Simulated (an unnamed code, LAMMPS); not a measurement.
**What do other settings change for amorphous Ge (61 atoms)?**

Density of this cell: 5.32 g/cm³. The cell holds 61 atoms: 61 Ge. Cell: a = 11.144 Å, b = 11.144 Å, c = 11.144 Å, α = 90.0°, β = 90.0°, γ = 90.0°. 61 atoms (61 Ge) placed at random at 5.32 g/cm³, melted at 3500 K for 10 ps at fixed volume with the Tersoff potential (Tersoff, Phys. Rev. B 39, 5566 (1989)). Quenched from 3500 K to 300 K at 3 K/ps and fixed volume, annealed at 1000 K for 20 ps, held 5 ps, then minimised at fixed cell.

Geometry: as built.

Reference run: Kohn-Sham DFT, PBE, PAW (set soft_2), plane waves (unnamed code), cutoff 420 eV, Γ point, fermi-dirac smearing of 0.025 eV.

- r.m.s. force component: 0.2677 eV/Å
- pressure: 3.681 GPa
- gap (highest filled to lowest empty level): 0.0907 eV
- SCF cycles: 9
- time: 14 s on 8 threads of Arm Neoverse V2, shared host

In doubt: the hybrid run may have settled on a false gap or state (in some of the runs), so the values of those runs are not to be relied on; a hybrid run on one k-point (in some of the runs), which bears on gaps, levels and energies.

**Question.** The same geometry is run again with each of these changes. How far do the results move, and how long does each run take?
- functional HSE06
- functional r2SCAN (500 eV)
- functional LDA
- functional HSE06, support functions
- functional PBEsol

Differences are against the plane-wave reference (Kohn-Sham DFT, PBE, PAW (set soft_2), plane waves), whose r.m.s. force component is 0.268 eV/Å. Times are for 8 threads of Arm Neoverse V2, shared host. The reference's time includes grids, which some other runs skip.

| run | Δ force, r.m.s. (meV/Å) | share of r.m.s. force (%) | Δ pressure (GPa) | cycles | time | host memory (GiB) |
| --- | --- | --- | --- | --- | --- | --- |
| reference | - | - | - | 9 | 14 s | 2.1 |
| functional HSE06 | 80.9 | 30.2 | -2.45 | 43 | 5.4 min | 5.2 |
| functional r2SCAN (500 eV) | 86.8 | 32.4 | -2.61 | 10 | 33 s | 4.6 |
| functional LDA | 58.1 | 21.7 | -4.71 | 9 | 13 s | 2.0 |
| functional HSE06, support functions | 80.8 | 30.2 | -2.45 | 12 | 9.7 min | 13 |
| functional PBEsol | 27.8 | 10.4 | -2.95 | 9 | 13 s | 2.1 |

Among the changes of functional, dispersion, potentials or spin set against this reference that can be judged, functional r2SCAN (500 eV) moves the forces most, by 87 meV/Å r.m.s. (32 %). Left aside, for changing more than the model or being in doubt: functional HSE06 (81 meV/Å) and functional HSE06, support functions (81 meV/Å). 

[Hosts, paths, dates, database ids (printed as entryN), source tags and the programs' standing remarks are cut or masked in the printed files.]
